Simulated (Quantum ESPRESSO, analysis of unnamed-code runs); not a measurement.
## BP (F-43m):H_P (0), modes by finite differences (Quantum ESPRESSO)

The cell holds 128 atoms: 64 B, 63 P and 1 H. Its edges and angles: a = 12.860 Å, b = 12.860 Å, c = 12.860 Å, α = 60.0°, β = 60.0°, γ = 60.0°. It derives from BP. Nearest the centre at fractional (0.688, 0.438, 0.438): H76 at 0.90 Å, B115 at 2.07 Å, B117 at 2.20 Å, B85 at 2.20 Å, B109 at 2.20 Å, P108 at 3.19 Å, P84 at 3.19 Å, P52 at 3.19 Å.

```
method               : Quantum ESPRESSO plane-wave DFT, PBE, GBRV 1.5 PBE potentials; relaxation of all atoms of a defect supercell at fixed charge in a uniform background (and 2 further levels or steps)
program              : Quantum ESPRESSO 7.5 and analysis of the unnamed code runs 0.2.0
settings of one run  : cutoff 612.256 eV, 262 bands, valence B: 3.0, H: 1.0, P: 5.0 e, potential kinds B: us, H: us, P: us
cost                 : 31 runs, 2.4 h in all on 4 MPI ranks of AMD EPYC 7R13 (Zen 3), shared host (the runs of this entry)
notes                : Limits: harmonic modes at zero temperature, one cell at the zone centre, and PBE’s own bond lengths, which move frequencies by a few per cent; hydrogen in a bridge or a short hydrogen bond is strongly anharmonic, and modes on the outer displaced atoms depend on the cut.
atoms displaced      : 5
highest modes        : 2688, 919 (2 modes), 712 (2 modes), 589 cm⁻¹
highest mode lies on : H76, share 0.92
```

The highest mode lies at 2688 cm⁻¹, with a share of 0.92 on H76. In the relaxed cell the nearest neighbours of H76 are B115 at 1.18 Å, P82 at 2.55 Å and P74 at 2.55 Å.

[Logs are printed without paths, hosts, clocks, repeated set-up lines and the standing remarks that a program may print on its own settings, such as how far it seeks lower states.]

[Hosts, paths, dates, database ids (printed as entryN), source tags and the programs' standing remarks are cut or masked in the printed files.]
